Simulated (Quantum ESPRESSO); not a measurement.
Consider ZrCu (Pm-3m).

```xyz
2
Lattice="3.2527 0.0000 0.0000 0.0000 3.2527 0.0000 0.0000 0.0000 3.2527" Properties=species:S:1:pos:R:3 pbc="T T T"
Zr    1.6263    1.6263    1.6263
Cu    0.0000    0.0000    0.0000
```

Absorber: atom 1, with 8 Cu at 2.82 Å and 6 Zr at 3.25 Å (cube and octahedron, as in bcc, site symmetry m-3m). Method: Quantum ESPRESSO XSpectra, LDA, excited-electron core hole (neutral cell), 8-atom cell with 5.6 Å between holes, 5×5×5 k points, dipole transitions, Lorentzian half width 0.79 eV up to 4 eV, rising linearly to 1.75 eV at 25 eV (not a setting of the program: the run's 0.4 eV curve was folded afterwards with a further Lorentzian).

Q: Where do the maxima of the Zr L₃ edge fall?

Main maxima up to 30 eV above the zero (height): 2.1 eV (2.49), 5.1 eV (1.33) and 20.8 eV (0.59). At an L edge the dipole rule selects empty d (and weakly s) states on the absorber, and the strong line at the onset measures the empty part of its d band. 

The Zr L₃ spectrum (energy from the energy zero of the input (xe0, at the border of filled and empty states); intensity scaled to a mean of 1 over the first 20 eV; folded afterwards to Lorentzian half width 0.79 eV up to 4 eV, rising linearly to 1.75 eV at 25 eV; the points at xe0, where the cut of filled states can leave a spike, are interpolated):

| E (eV) | intensity |
| --- | --- |
| -2.0 | 0.26 |
| -1.4 | 0.37 |
| -0.8 | 0.59 |
| -0.2 | 1.06 |
| 0.4 | 1.69 |
| 1.0 | 2.13 |
| 1.6 | 2.37 |
| 2.2 | 2.48 |
| 2.8 | 2.12 |
| 3.4 | 1.67 |
| 4.0 | 1.35 |
| 4.6 | 1.29 |
| 5.2 | 1.32 |
| 5.8 | 1.15 |
| 6.4 | 0.94 |
| 7.0 | 0.85 |
| 7.6 | 0.85 |
| 8.2 | 0.87 |
| 8.8 | 0.85 |
| 9.4 | 0.87 |
| 10.0 | 0.89 |
| 10.6 | 0.87 |
| 11.2 | 0.79 |
| 11.8 | 0.69 |
| 12.4 | 0.62 |
| 13.0 | 0.58 |
| 13.6 | 0.55 |
| 14.2 | 0.52 |
| 14.8 | 0.49 |
| 15.4 | 0.47 |
| 16.0 | 0.48 |
| 16.6 | 0.49 |
| 17.2 | 0.52 |
| 17.8 | 0.54 |
| 18.4 | 0.55 |
| 19.0 | 0.56 |
| 19.6 | 0.56 |
| 20.2 | 0.58 |
| 20.8 | 0.59 |
| 21.4 | 0.58 |
| 22.0 | 0.55 |
| 22.6 | 0.51 |
| 23.2 | 0.49 |
| 23.8 | 0.48 |
| 24.4 | 0.48 |
| 25.0 | 0.49 |
| 25.6 | 0.49 |
| 26.2 | 0.50 |
| 26.8 | 0.50 |
| 27.4 | 0.52 |
| 28.0 | 0.53 |
| 28.6 | 0.53 |
| 29.2 | 0.52 |
| 29.8 | 0.51 |
| 30.4 | 0.51 |
| 31.0 | 0.52 |
| 31.6 | 0.53 |

Only the L₃ part is meant: spin–orbit coupling of the core level isn't computed and the L₂ copy isn't added. The holes are only 5.6 Å apart, so the shape is probably not converged with cell size; no larger cell was run here. The structure is a computed Materials Project entry and may be a hypothetical form.

What the underlying runs cost (LDA, ZrCu, cutoff 46 Ry), all on 4 MPI ranks of Intel Xeon Platinum 8259CL at 2.50GHz (Skylake/Cascade Lake), shared host:

| program | run | atoms | k-mesh | core hole | wall time |
| --- | --- | --- | --- | --- | --- |
| Quantum ESPRESSO's pw.x | SCF | 2 | 8×8×8 | – | 5.8 s |
| Quantum ESPRESSO's pw.x | SCF | 8 | 6×6×6 | XCH | 51 s |
| Quantum ESPRESSO's xspectra.x | absorption spectrum | 8 | 5×5×5 | XCH | 5.2 min |

Each time is that of one step. Some steps read the files of earlier runs, which need not all be listed here.

[Banner, clock and machine lines of the logs are left out without a mark of their own.]

[Logs are printed without paths, hosts, clocks, repeated set-up lines and the standing remarks that a program may print on its own settings, such as how far it seeks lower states.]

[Hosts, paths, dates, database ids (printed as entryN), source tags and the programs' standing remarks are cut or masked in the printed files.]

[Lists of maxima count a maximum above −3 eV only where it reaches 4 % of the highest in the window and stands out from its surroundings by 2 % of it (1.5 % where it reaches 55 %); shoulders and weaker maxima are passed over, and of the rest the first, up to two pre-edge ones and the few strongest are named.]

[This study's Quantum ESPRESSO runs used version 7.5.]
